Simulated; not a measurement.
# N_i (6-fold void) in GaN (F-43m), charge −3, part 2 of 2

Aim: the structure, spin and electronic states of N_i (6-fold void) in GaN (F-43m) with charge −3. The model is a cell of 54 host atoms with 1 N put in.

Plane-wave PAW DFT, r2SCAN and HSE06; relaxation and single points of a defect supercell at fixed charge in a uniform background.

So far: Starting point; Relaxing the atoms, r2SCAN; Single point on the relaxed structure.

**3. Single point on the relaxed structure (continued)**

Level of this step: plane-wave PAW DFT, r2SCAN; single point of a supercell at fixed charge in a uniform background; PAW set soft_1.

States next to the filling edge at the first k-point, on the run's own zero (eigenstates.tsv). The participation number counts the atoms that a state is spread over, of 55; bands count from 0.

| spin | band | energy (eV) | occupation | participation | largest share on | share |
| --- | --- | --- | --- | --- | --- | --- |
| both | 241 | 9.218 | 2.00 | 19.3 | N6 | 0.12 |
| both | 242 | 9.650 | 2.00 | 22.9 | N18 | 0.10 |
| both | 243 | 9.650 | 2.00 | 22.9 | N20 | 0.09 |
| both | 244 | 11.080 | 2.00 | 5.7 | N55 | 0.39 |
| both | 245 | 11.304 | 2.00 | 6.0 | N55 | 0.36 |
| both | 246 | 11.305 | 2.00 | 6.0 | N55 | 0.36 |
| both | 247 | 12.402 | 0.00 | 52.2 | N10 | 0.02 |
| both | 248 | 14.107 | 0.00 | 45.1 | Ga15 | 0.04 |
| both | 249 | 14.173 | 0.00 | 43.1 | Ga43 | 0.06 |
| both | 250 | 14.203 | 0.00 | 48.2 | Ga15 | 0.04 |
| both | 251 | 14.203 | 0.00 | 48.2 | Ga15 | 0.04 |

Under r2SCAN at the first k-point of a 2×2×2 shifted mesh, the highest filled state is spread over 6 of 55 atoms, and the lowest empty one, 1.10 eV above it, is spread over 52 of 55 atoms.

**4. Single point on the relaxed structure, HSE06**

Exact exchange opens the gap and lessens the self-interaction that spreads bound carriers; this run is a single point, since a relaxation would cost many times more. This run also reports how far each state near the gap is spread.

qm3.hybm/input.yaml

```yaml
crystal:
  checkpoint: "../qm3.relax.run"
  host: checkpoint
total_charge: -3
basis:
  ecutwfc: 420
  xc_grid: 2
hamiltonian:
  xc: hse06
  pseudopotentials: { kind: paw, paw: { folder: soft_1 } }
kpoints:
  mp_grid: { grid: [2, 2, 2], shift: [0.5, 0.5, 0.5] }
scf:
  occupations: { method: fixed }
  max_iter: 80
output:
  forces: true
  charged_corrections:
    epsilon: 6.0
    static_epsilon: 10.56
    defect_position: [0.208333, 0.875, 0.708333]
  eigenvalues: true
  eigenstates: { localisation: true }
checkpoint:
  write: "../qm3.hybm.run"
  compress: false
  write_wavefunctions: false
  write_every: 100000
```

Run with:

```
dft run input.yaml --threads 32 --pin off --max-ram 84787MiB --backend cuda --events-out ev --progress --plain --runs-dir out --max-vram 78GiB
```

Numbers of over 12 decimals in the logs are rounded to 6 here.

The log of the run:

```text
[...]
davidson cushion auto → on  (no smearing: the cushion is to keep the highest requested band from converging to the state above it; pin scf.eigensolver.cushion to override)
[...]
Crystal: 55 atoms, lattice volume = 614.353 Å³
Basis set: ecut = 420 eV, 12039 PW (Γ), exchange–correlation on 128×128×128 points (8 copies of the dense FFT grid, shifted against one another)
Bands: 302, of which v1, the nominal top of the filled ones, is band 247 counted from 1 (246 counted from 0)
Symmetry: 2 space group operations
[...]
k-points: 3 of 8 (time reversal used)
[...]
SCF iter   1: F=—  HF=-112892.193826 eV  |Δ(HF+E_count)|=         —  Δρ=1.05e-1  dr2=7.35e1  Hψ=2746
[...]
SCF iter   2: F=—  HF=-112879.975830 eV  |Δ(HF+E_count)|=    1.22e1  Δρ=7.05e-2  dr2=2.97e1  Hψ=2500
[...]
SCF 4 converged in 2 iterations: F = -112888.370624 eV  dr2 = 7.45e-9
[...]
hybrid SCF converged: 3 outer / 16 inner (+10 warm-up), last move |dexx| = 1.91e-8 eV, tail = 1.83e-8 eV
Stability not checked: this state was not tested for a lower state beside it, because the functional holds exact exchange (a hybrid, or Hartree-Fock), whose exchange loop this test does not read (fock_operator; see scf.lower_state_search)
Free energy (F): -112888.370624 eV
[...]
Internal energy: -112888.370624 eV  (E = F + TS)
E sigma→0 (E₀):  -112888.370624 eV
Fermi energy:    10.873870 eV
[...]
--- Forces (eV/Å), atoms counted from 1 ---
  atom   1  Ga    -0.00669316    -0.00318117     0.00299782
  atom   2  N      0.01101554    -0.01000764    -0.00008926
  [... 2 atoms left out ...]
  atom   5  Ga    -0.05060977     0.04968595     0.05051813
  atom   6  N     -0.00457857    -0.00076117    -0.00187351
  [... 49 more lines of this table ...]
  max |Σ_I F_I| component: 1.28e-6 eV/Å
[...]
E_corr1          = +3.669272  (monopole, q²α_M/2εL)
[...]
--- Band table (eV) ---
[...]
```

The job ended after 15 s (1 × NVIDIA GB200 with 32 threads of Arm Neoverse V2, shared host; peak memory 3.4 GiB; 80 s of CPU time).

The column dr2 measures how far the density is from self-consistency, as an energy; F and HF (Harris–Foulkes) agree once it is small.

Under HSE06 at a 2×2×2 shifted mesh the largest force component on this structure is 0.05 eV/Å.

Under HSE06 at the first k-point of a 2×2×2 shifted mesh, the highest filled state is spread over 6 of 55 atoms, and the lowest empty one, 1.88 eV above it, is spread over 52 of 55 atoms.

From the caveats of place-levels on the HSE06 run of this state at a 2×2×2 shifted mesh, each cut to its opening words:

- charge −3: how wide its charge is, is not read beside other atoms or cores, and a band state would take no correction
- charge −3: a band-filling correction moves a carrier to the host's band edge, which changes its energy by -0.061 eV
- charge −3: its alignment with the host at atomic sites is doubtful: the mean over the far sites moves by +0.0588 eV from their farther parts to their nearer, more than [...]
- charge −3: the far atoms show a dipole or second moment of the defect's charge, for which the correction takes or leaves out 0.157 eV: further moments aren't read, and [...]
- charge −3: its displacements don't fall off away from the defect: farther atoms stand 0.016 Å off the host's places

**5. Summary of results**

```
charge                                                                 : −3
total moment                                                           : none, the run has no spin polarisation
energy gained in the first finished relaxation of this state as set up : 8.27 eV, from the start as set up
largest displacement from the places given at the start (r2SCAN)       : 0.96 Å
neighbours of N55 (r2SCAN)                                             : Ga 1.83, Ga 1.83, Ga 1.83, Ga 1.83, N 2.48, N 2.48, N 2.48, N 2.48, N 2.48, N 2.48 Å
highest filled state at the first k-point (r2SCAN, 2×2×2 shifted mesh) : spread over 6 of 55 atoms
lowest empty state at the first k-point (r2SCAN, 2×2×2 shifted mesh)   : 1.10 eV above it, spread over 52 of 55 atoms
highest filled state at the first k-point (HSE06, 2×2×2 shifted mesh)  : spread over 6 of 55 atoms
lowest empty state at the first k-point (HSE06, 2×2×2 shifted mesh)    : 1.88 eV above it, spread over 52 of 55 atoms
```

**Reading.** At charge −3 the cell relaxes by 8.27 eV from its start (a figure that depends in part on that start) in its first finished relaxation; after the last one (r2SCAN) atoms stand up to 0.96 Å from the places given at the start; at the first k-point (r2SCAN, 2×2×2 shifted mesh) the highest filled state is spread over 6 of 55 atoms and the lowest empty one lies 1.10 eV above it. place-levels (HSE06) holds charge −3 at 0 μB (lowest) and 2 μB (1.35 eV over the lowest), and puts (−2/−3) at 3.76 eV (with band filling) (no change of the lowest state) above the valence top, with a gap of 3.00 eV. The energy fell by 8.269 eV from the randomly displaced start; against the sites as typed, N55 ends farthest off, by 0.96 Å, once the mean shift is taken out. N55 ends 0.95 Å from where it was put, so the defect's name tells the start alone. Under r2SCAN at a 2×2×2 shifted mesh, the place-levels run that reads this state adds a band-filling term of -1.13 eV, which it does where it finds carriers beyond a band edge of the host. Under HSE06 at a 2×2×2 shifted mesh, the place-levels run that reads this state adds a band-filling term of -0.06 eV, which it does where it finds carriers beyond a band edge of the host. What this leaves open (r2SCAN results): r2SCAN makes the gap too small and tends to spread out bound carriers.

[Logs are printed without paths, hosts, clocks, repeated set-up lines and the standing remarks that a program may print on its own settings, such as how far it seeks lower states.]

[Hosts, paths, dates, database ids (printed as entryN), source tags and the programs' standing remarks are cut or masked in the printed files.]

[A defect's name tells the site on which it was built; relaxed atoms can leave that site.]

[For some hosts the program warned that the k-mesh of the response run may be too coarse for force constants and the static dielectric constant; such warnings are not shown here.]
